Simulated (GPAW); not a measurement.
# Na on a Li site in LiC: the Na K absorption edge, part 2 of 3

What would an atomic-resolution core-loss or X-ray measurement see at and around this defect? System: Na on a Li site in LiC.

GPAW 26.7.0; X-ray absorption from dipole matrix elements to empty bands, plane-wave PAW LDA.

So far. Step 3 (The field without a hole): The mesh shows a gap of 3.45 eV. The excited electron is kept all the same, which keeps the cell neutral.

## 5. Spectrum with XCH, Na atom 13

The holes are 6.6 Å apart. In GPAW the data set carries the hole's charge, so charge=0 means a charged cell and charge=-1 a neutral one. The excited electron is kept in the cell, where it fills the lowest empty states and screens the hole. After the field has converged, empty bands are computed with the density fixed and the dipole matrix elements are summed.

The absorber has 2 C at 2.39 Å, 2 C at 2.49 Å, 2 C at 2.50 Å and 1 Li at 2.68 Å (7-fold; the defect atom itself).

File xas.py:

```python
import numpy as np
from ase import Atoms
from ase.parallel import parprint, paropen
from gpaw import GPAW, PW, FermiDirac, Mixer, MixerDif, setup_paths
from gpaw.test import gen
setup_paths.insert(0, '.')
gen('Na', name='fch1s', xcname='LDA', corehole=(1, 0, 1), write_xml=True)
from gpaw.mpi import world
world.barrier()

atoms = Atoms('C12NaLi11',
    cell=[[-5.478, 2.4156, 2.7172],
     [-5.478, -2.4156, -2.7172],
     [0, -4.8312, 5.4344]],
    scaled_positions=[[0.4358749, 0.5646642, 0.5644764],
     [0.5871547, 0.7302418, 0.0588907],
     [0.7593402, 0.9072958, 0.5633475],
     [0.9354428, 0.0785679, 0.0593204],
     [0.1014347, 0.2298281, 0.564537],
     [0.2954089, 0.3702671, 0.0780852],
     [0.0624883, 0.9481863, 0.928771],
     [0.2307827, 0.0976039, 0.4362302],
     [0.39607, 0.2695967, 0.9263765],
     [0.5680136, 0.4359049, 0.435833],
     [0.7175991, 0.6029907, 0.9285305],
     [0.910384, 0.7557416, 0.4618682],
     [0.9637287, 0.7018084, 0.1308997],
     [0.1343706, 0.869293, 0.629854],
     [0.2946563, 0.0363237, 0.1322289],
     [0.4624147, 0.2040147, 0.6295106],
     [0.6289252, 0.3713697, 0.132331],
     [0.7967026, 0.5314718, 0.6295109],
     [0.36913, 0.6298519, 0.8634583],
     [0.5289513, 0.7967407, 0.3723232],
     [0.6982349, 0.9678294, 0.8650407],
     [0.8694173, 0.1374751, 0.372325],
     [0.0357839, 0.296438, 0.8635788],
     [0.2107169, 0.4549815, 0.3779518]],
    pbc=True)
atoms.calc = calc = GPAW(legacy_gpaw=True, mode=PW(450, force_complex_dtype=True), xc='LDA', setups={12: 'fch1s'},
    kpts={'size': (2, 2, 2), 'gamma': True}, occupations=FermiDirac(0.04),
    charge=-1, mixer=Mixer(0.1, 5, 50), maxiter=150,
    convergence={'density': 0.0001, 'eigenstates': 1e-6}, txt='scf.txt')
energy = atoms.get_potential_energy() + calc.get_reference_energy()
ef = calc.get_fermi_level()
out = dict(energy=energy, fermi=ef, forces=atoms.get_forces().tolist())
parprint(f'all-electron energy {energy:.4f} eV, Fermi level {ef:.4f} eV')
ev = np.array([[calc.get_eigenvalues(k, s) for k in range(len(calc.get_ibz_k_points()))] for s in range(calc.get_number_of_spins())])
out['homo'], out['lumo'], out['counts'] = ev[ev < ef].max(), ev[ev > ef].min(), sorted(set((ev < ef).sum((0, 2)).tolist()))
out['filled'] = (ev[:, 0] < ef).sum(1).tolist()

from ase.units import Ha
from gpaw.xas import dipole_matrix_elements
nb = int(calc.get_number_of_electrons() / 2) + 135
top, nb = nb, nb + 8 + nb // 12
nscf = calc.fixed_density(kpts={'size': (3, 3, 2), 'gamma': True}, nbands=nb,
    convergence={'bands': top, 'eigenstates': 5e-3}, maxiter=60, txt='nscf.txt')
cell = atoms.cell.array
ops = [cell.T @ U.T @ np.linalg.inv(cell.T) for U in nscf.wfs.kd.symmetry.op_scc]
filled = [33]  # bands filled in the ground state, by spin
E = np.arange(-6, 28, 0.1)
fwhm = np.interp(E, [4, 25], [0.9, 3.5])
Y, X, zero, highest = 0, 0, 1e9, 1e9
for spin in range(nscf.get_number_of_spins()):
    wfs = nscf.wfs
    mine = wfs.bd.get_slice()  # this rank's bands
    A = dipole_matrix_elements(wfs.setups[12])
    eps = np.zeros((wfs.kd.nibzkpts, nb))
    d = np.zeros((3, A.shape[1], wfs.kd.nibzkpts, nb), complex)
    for kpt in wfs.kpt_u:
        if kpt.s == spin and 12 in kpt.P_ani:
            eps[kpt.k, mine] = kpt.eps_n * Ha
            d[:, :, kpt.k, mine] = (kpt.weight * wfs.nspins / 2) ** 0.5 * np.inner(A, kpt.P_ani[12])
    world.sum(eps)
    world.sum(d)
    T = np.einsum('amkn,bmkn->abkn', d, d.conj()).real
    T = sum(np.einsum('ai,ijkn,bj->abkn', R, T, R) for R in ops) / len(ops)
    empty = np.ones_like(eps, bool) & (np.arange(nb) >= filled[spin])
    zero, highest = min(zero, eps[empty].min()), min(highest, eps[:, top - 1].min())
    lines = [(eps, T, empty)] if spin == 0 else lines + [(eps, T, empty)]
for eps, T, empty in lines:
    f = np.einsum('aakn->akn', T).reshape(3, -1)
    x = eps.ravel() - zero
    w = np.interp(x, E, fwhm) / 2.35482
    g = np.exp(-0.5 * ((E[:, None] - x) / w) ** 2) / (w * (2 * np.pi) ** 0.5)
    Y = Y + (f * empty.ravel()) @ g.T
    X = X + (f * ~empty.ravel()) @ g.T
out.update(E=E.round(2).tolist(), xas=Y.tolist(), xes=X.tolist(), zero=zero, valid=highest - zero, nk=len(eps), nb=nb)
for i in range(0, len(E), 10):
    parprint(f'{E[i]:7.2f}', *(f'{v:10.3e}' for v in Y[:, i]))
import json
with paropen('out.json', 'w') as f:
    json.dump(out, f)
```

Command:

```console
$ OMP_NUM_THREADS=1 mpirun -n 4 gpaw python xas.py
```

Numbers of over 12 decimals in the logs are rounded to 6 here.

The program printed:

```text
Input parameters:
  charge: -1
  convergence: {density: 0.0001,
                eigenstates: 1e-06}
  kpts: {gamma: True,
         size: (2, 2, 2)}
  maxiter: 150
  mixer: {backend: pulay,
          beta: 0.1,
          method: separate,
          nmaxold: 5,
          weight: 50}
  mode: {ecut: 450.000000,
         force_complex_dtype: True,
         name: pw}
  occupations: {fixmagmom: False,
                name: fermi-dirac,
                width: 0.04}
  setups: {12: fch1s}

Initialize ...

[... PAW data sets ...]

Reference energy: -17736.327270  # eV

Spin-paired calculation

[... convergence settings ...]
Symmetries present (total): 1
  [... symmetry matrices ...]

8 k-points: 2 x 2 x 2 Monkhorst-Pack grid + [1/4,1/4,1/4]
8 k-points in the irreducible part of the Brillouin zone
       k-points in crystal coordinates                weights
   0:     0.00000000    0.00000000    0.00000000          1/8
   1:     0.00000000    0.00000000    0.50000000          1/8
   2:     0.00000000    0.50000000    0.00000000          1/8
   3:     0.00000000    0.50000000    0.50000000          1/8
   4:     0.50000000    0.00000000    0.00000000          1/8
   5:     0.50000000    0.00000000    0.50000000          1/8
   6:     0.50000000    0.50000000    0.00000000          1/8
   7:     0.50000000    0.50000000    0.50000000          1/8

Wave functions: Plane wave expansion
  Cutoff energy: 450.000 eV
  Number of coefficients (min, max): 6208, 6257
  Pulay-stress correction: 0.000000 eV/Ang^3 (de/decut=0.000000)
  Using FFTW library
  Wavefunction extrapolation:
    Improved wavefunction reuse through dual PAW basis

Occupation numbers: Fermi-Dirac:
  width: 0.0400  # eV

Eigensolver
   Davidson(niter=2)

Densities:
  Coarse grid: 35*35*36 grid
  Fine grid: 70*70*72 grid
  Total Charge: 0.000000

Density mixing:
  Method: separate
  Backend: pulay
  Linear mixing parameter: 0.1
  old densities: 5
  Width of damping distribution: 1.1
  Damping of long wavelength oscillations: 50

[... Hamiltonian set-up ...]
Number of atoms: 24
Number of atomic orbitals: 99
Number of bands in calculation: 45
Number of valence electrons: 67
Bands to converge: occupied

... initialized

Initializing position-dependent things.

Density initialized from atomic densities
Creating initial wave functions:
  45 bands from LCAO basis set

                    Li
             C Li     CLi
          C        C        C
        LiC Na   LiC Li   LiC Li

               Li      LiC
                CLi

Atomic positions and initial magnetic moments

Positions:
   0 C     -5.480953   -3.038202    2.717644    ( 0.0000,  0.0000,  0.0000)
   1 C     -7.216698   -0.630154   -0.068761    ( 0.0000,  0.0000,  0.0000)
   2 C     -9.129832   -3.079046    2.659431    ( 0.0000,  0.0000,  0.0000)
   3 C     -5.554751    1.783278    2.650671    ( 0.0000,  0.0000,  0.0000)
   4 C     -1.814658   -3.037538    2.719049    ( 0.0000,  0.0000,  0.0000)
   5 C     -3.646573   -0.558073    0.220942    ( 0.0000,  0.0000,  0.0000)
   6 C     -5.536475   -6.626571    2.640695    ( 0.0000,  0.0000,  0.0000)
[...]
21 Li    -5.515757   -0.030697    4.012196    ( 0.0000,  0.0000,  0.0000)
  22 Li    -1.819912   -4.801758    3.984783    ( 0.0000,  0.0000,  0.0000)
  23 Li    -3.646696   -2.416006    1.390225    ( 0.0000,  0.0000,  0.0000)

Unit cell:
           periodic     x           y           z      points  spacing
  1. axis:    yes   -5.478000    2.415600    2.717200    35     0.1723
  2. axis:    yes   -5.478000   -2.415600   -2.717200    35     0.1723
  3. axis:    yes    0.000000   -4.831200    5.434400    36     0.2006

  Lengths:   6.574708   6.574708   7.271396
  Angles:   93.713198  86.286802  67.143723

Effective grid spacing dv^(1/3) = 0.1868

iter:   1  -158.390752
iter:   2  -155.362551   -1.42  -0.80
iter:   3  -150.558137   -0.62  -0.87
iter:   4  -150.399582   -1.86  -1.25
iter:   5  -150.205900   -2.05  -1.28
iter:   6  -150.272915   -2.02  -1.64
iter:   7  -150.170379   -2.09  -1.71
iter:   8  -150.146259   -2.97  -2.09
iter:   9  -150.143377c  -4.18  -2.38
iter:  10  -150.144673c  -4.12  -2.71
iter:  11  -150.143401c  -4.79  -2.67
iter:  12  -150.143137c  -4.98  -2.98
iter:  13  -150.143115c  -5.76  -3.24
iter:  14  -150.143107c  -6.23c -3.48
iter:  15  -150.143132c  -6.71c -3.60
iter:  16  -150.143127c  -6.82c -3.77
iter:  17  -150.143127c  -6.75c -3.87
iter:  18  -150.143124c  -7.72c -4.15c

Converged after 18 iterations.

Dipole moment: (-4.470818, 2.387122, -3.217348) |e|*Ang

Energy contributions relative to reference atoms: (reference = -17736.327270)

Kinetic:       +138.363920
Potential:     -140.439490
External:        +0.000000
XC:            -147.938916
Entropy (-ST):   -0.021772
Local:           -0.117753
SIC:             +0.000000
--------------------------
Free energy:   -150.154010
Extrapolated:  -150.143124

Showing only first 2 kpts
 Kpt  Band  Eigenvalues  Occupancy
  0    31     -0.01913    2.00000
  0    32      0.11459    2.00000
  0    33      3.29590    1.99629
  0    34      4.28611    0.00000

  1    31     -0.15055    2.00000
  1    32     -0.05975    2.00000
  1    33      3.94638    0.00009
[...]
Fermi level: 3.54740

No gap
No difference between direct/indirect transitions

Forces in eV/Ang:
  0 C     0.00429   -0.51226   -0.00396
  1 C    -0.48184   -1.27783    0.36909
  2 C     0.00490   -0.45528    0.20499
  3 C     0.47891   -1.25350    0.36627
  4 C    -0.00758   -0.51195   -0.00762
  5 C     0.00360   -1.62762   -1.02691
  6 C     0.52867    1.23071    0.40173
[...]
21 Li   -0.10708   -0.08984   -0.04379
 22 Li    0.04999    0.08742   -0.01926
 23 Li   -0.00281    0.00978    0.36879
Scalar-relativistic atomic LDA calculation for Na (Sodium, Z=11)
Core hole in 1s state (1s occupation: 1.0)
450 radial gridpoints.
|------------------------------------------------|
|------------------------------------------------|
[... the atom generator's iteration count ...]

Energy contributions:
-------------------------
Kinetic:     +121.598735
XC:           -10.904363
Potential:   -232.518379
-------------------------
Total:       -121.824006

state      eigenvalue         ekin         rmax
-----------------------------------------------
1s^1.0 :   -41.898740    58.420191        0.092
2s^2.0 :    -3.051968     8.014323        0.573
2p^6.0 :    -2.078988     7.713186        0.480
3s^1.0 :    -0.412699     0.870779        2.410
3p^0.0 :    -0.267113     0.628259        2.891
-----------------------------------------------
(units: Bohr and Hartree)

Generating PAW setup
Kinetic energy of the core from tauc = 74.568592
Cutoffs:
rc(s)=2.270
rc(p)=2.300
rc(d)=2.340
rc(vbar)=2.330
rc(comp)=2.230
rc(nct)=2.340

Kinetic energy of the core states: 74.448837
Charge: 1.0
Core electrons: 3.0
Valence electrons: 7.0
Pseudo-core charge: 0.075315
Shape function alpha=2.011
Pseudo-electron charge 1.446913
state    eigenvalue         norm
--------------------------------
3s(1) :    -0.412699     1.033249
*s    :     0.587301
2p(6) :    -2.078988     0.056391
3p(0) :    -0.267113     0.997619
*d    :     0.000000
--------------------------------

Diagonalizing with gridspacing h=0.050

state   all-electron     PAW
-------------------------------
3s:      -0.412699    -0.412767
2p:      -2.078988    -2.079210
*d:                   -0.106617
*f:                   -0.023408
-------------------------------
all-electron energy -17886.4704 eV, Fermi level 3.5474 eV
[...]
25.00  5.252e-06  4.349e-06  4.116e-06
  26.00  5.480e-06  4.377e-06  4.132e-06
  27.00  5.998e-06  4.448e-06  4.292e-06
```

Run time: 90 s. Hardware: 4 MPI ranks of Arm Neoverse V1, shared host; peak memory 0.39 GiB; 6 min of CPU time.

The Na K spectrum, Na atom 13, excited-electron core hole (neutral cell) (energy from the bottom of the conduction band, which holds the excited electron; intensity scaled to a mean of 1 over the first 20 eV):

| E (eV) | isotropic | ε ∥ x | ε ∥ y | ε ∥ z |
| --- | --- | --- | --- | --- |
| -2.0 | 0.00 | 0.00 | 0.00 | 0.00 |
| -1.0 | 0.00 | 0.00 | 0.01 | 0.00 |
| 0.0 | 0.38 | 0.16 | 0.95 | 0.02 |
| 1.0 | 0.68 | 0.41 | 1.36 | 0.27 |
| 2.0 | 0.41 | 0.45 | 0.61 | 0.16 |
| 3.0 | 0.55 | 0.55 | 0.39 | 0.72 |
| 4.0 | 1.21 | 1.45 | 0.19 | 1.98 |
| 5.0 | 0.95 | 1.34 | 0.26 | 1.25 |
| 6.0 | 1.22 | 1.64 | 0.67 | 1.34 |
| 7.0 | 1.24 | 1.16 | 1.30 | 1.26 |
| 8.0 | 1.31 | 1.18 | 1.73 | 1.04 |
| 9.0 | 1.09 | 1.25 | 1.15 | 0.86 |
| 10.0 | 0.90 | 1.24 | 0.85 | 0.62 |
| 11.0 | 1.23 | 1.68 | 1.20 | 0.82 |
| 12.0 | 1.55 | 1.70 | 1.70 | 1.26 |
| 13.0 | 1.62 | 1.27 | 2.05 | 1.54 |
| 14.0 | 1.49 | 1.09 | 1.77 | 1.61 |
| 15.0 | 1.30 | 0.98 | 1.21 | 1.72 |
| 16.0 | 1.06 | 0.71 | 0.97 | 1.51 |
| 17.0 | 0.72 | 0.49 | 0.75 | 0.92 |
| 18.0 | 0.48 | 0.35 | 0.54 | 0.53 |
| 19.0 | 0.39 | 0.29 | 0.45 | 0.41 |
| 20.0 | 0.38 | 0.31 | 0.41 | 0.40 |
| 21.0 | 0.38 | 0.37 | 0.37 | 0.39 |
| 22.0 | 0.39 | 0.43 | 0.36 | 0.37 |
| 23.0 | 0.40 | 0.47 | 0.38 | 0.36 |
| 24.0 | 0.40 | 0.46 | 0.38 | 0.36 |
| 25.0 | 0.40 | 0.45 | 0.38 | 0.36 |

Main maxima below 24 eV (height): 0.6 eV (0.75), 4.2 eV (1.22), 7.9 eV (1.31) and 12.8 eV (1.62). A K edge sees empty p states on the absorber.

The total-energy difference is 1076.02 eV. One term is added: -11.92 eV, since the hole is spin-paired here and a spin-polarised one costs that much less in the free atom (computed apart). The photon energy is then 1064.10 eV. The tabulated edge of the element is 1070.8 eV. The functional leaves an error in such absolute values: in the free atom LDA prices this hole 5.9 eV below PBE (computed apart), and PBE is itself good to a few eV.

## 6. Reference energy of the cell

The absorbing element, whose data set is made anew, changes for the next run, so it gets a reference energy of its own.

File scf.py:

```python
import numpy as np
from ase import Atoms
from ase.parallel import parprint, paropen
from gpaw import GPAW, PW, FermiDirac, Mixer, MixerDif, setup_paths
from gpaw.test import gen
setup_paths.insert(0, '.')
gen('C', name='nch1s', xcname='LDA', corehole=(1, 0, 0), write_xml=True)
from gpaw.mpi import world
world.barrier()

atoms = Atoms('C12NaLi11',
    cell=[[-5.478, 2.4156, 2.7172],
     [-5.478, -2.4156, -2.7172],
     [0, -4.8312, 5.4344]],
    scaled_positions=[[0.4358749, 0.5646642, 0.5644764],
     [0.5871547, 0.7302418, 0.0588907],
     [0.7593402, 0.9072958, 0.5633475],
     [0.9354428, 0.0785679, 0.0593204],
     [0.1014347, 0.2298281, 0.564537],
     [0.2954089, 0.3702671, 0.0780852],
     [0.0624883, 0.9481863, 0.928771],
     [0.2307827, 0.0976039, 0.4362302],
     [0.39607, 0.2695967, 0.9263765],
     [0.5680136, 0.4359049, 0.435833],
     [0.7175991, 0.6029907, 0.9285305],
     [0.910384, 0.7557416, 0.4618682],
     [0.9637287, 0.7018084, 0.1308997],
     [0.1343706, 0.869293, 0.629854],
     [0.2946563, 0.0363237, 0.1322289],
     [0.4624147, 0.2040147, 0.6295106],
     [0.6289252, 0.3713697, 0.132331],
     [0.7967026, 0.5314718, 0.6295109],
     [0.36913, 0.6298519, 0.8634583],
     [0.5289513, 0.7967407, 0.3723232],
     [0.6982349, 0.9678294, 0.8650407],
     [0.8694173, 0.1374751, 0.372325],
     [0.0357839, 0.296438, 0.8635788],
     [0.2107169, 0.4549815, 0.3779518]],
    pbc=True)
atoms.calc = calc = GPAW(legacy_gpaw=True, mode=PW(450, force_complex_dtype=True), xc='LDA', setups={5: 'nch1s'},
    kpts={'size': (2, 2, 2), 'gamma': True}, occupations=FermiDirac(0.02),
    charge=0, mixer=Mixer(0.1, 5, 50), maxiter=150,
    convergence={'density': 0.0001, 'eigenstates': 1e-6}, txt='scf.txt')
energy = atoms.get_potential_energy() + calc.get_reference_energy()
ef = calc.get_fermi_level()
out = dict(energy=energy, fermi=ef, forces=atoms.get_forces().tolist())
parprint(f'all-electron energy {energy:.4f} eV, Fermi level {ef:.4f} eV')
ev = np.array([[calc.get_eigenvalues(k, s) for k in range(len(calc.get_ibz_k_points()))] for s in range(calc.get_number_of_spins())])
out['homo'], out['lumo'], out['counts'] = ev[ev < ef].max(), ev[ev > ef].min(), sorted(set((ev < ef).sum((0, 2)).tolist()))
out['filled'] = (ev[:, 0] < ef).sum(1).tolist()
import json
with paropen('out.json', 'w') as f:
    json.dump(out, f)
```

Command:

```console
$ OMP_NUM_THREADS=1 mpirun -n 4 gpaw python scf.py
```

The program printed:

```text
Input parameters:
  convergence: {density: 0.0001,
                eigenstates: 1e-06}
  kpts: {gamma: True,
         size: (2, 2, 2)}
  maxiter: 150
  mixer: {backend: pulay,
          beta: 0.1,
          method: separate,
          nmaxold: 5,
          weight: 50}
  mode: {ecut: 450.000000,
         force_complex_dtype: True,
         name: pw}
  occupations: {fixmagmom: False,
                name: fermi-dirac,
[...]
--------------------------------
2s(2) :    -0.501207     1.045313
*s    :     0.498793
2p(2) :    -0.198967     0.954320
*p    :     0.801033
*d    :     0.000000
--------------------------------

Diagonalizing with gridspacing h=0.050

state   all-electron     PAW
-------------------------------
2s:      -0.501207    -0.501829
2p:      -0.198967    -0.199729
*d:                    0.045938
*f:                    0.074849
-------------------------------
all-electron energy -18962.4906 eV, Fermi level 0.8613 eV
[key lines of the parts left out:]
Converged after 16 iterations.
Dipole moment: (-3.422005, 1.370135, -2.670823) |e|*Ang
Free energy:   -142.454881
Fermi level: 0.86134
```

It took 24 s on 4 MPI ranks; peak memory 0.33 GiB.

Reference energy: -18962.491 eV with the cores included.

(Part 2 of 3 ends here.)

[Banner, clock and machine lines of the logs are left out without a mark of their own.]

[Logs are printed without paths, hosts, clocks, repeated set-up lines and the standing remarks that a program may print on its own settings, such as how far it seeks lower states.]

[Hosts, paths, dates, database ids (printed as entryN), source tags and the programs' standing remarks are cut or masked in the printed files.]

[Lists of maxima count a maximum above −3 eV only where it reaches 4 % of the highest in the window and stands out from its surroundings by 2 % of it (1.5 % where it reaches 55 %); shoulders and weaker maxima are passed over, and of the rest the first, up to two pre-edge ones and the few strongest are named.]
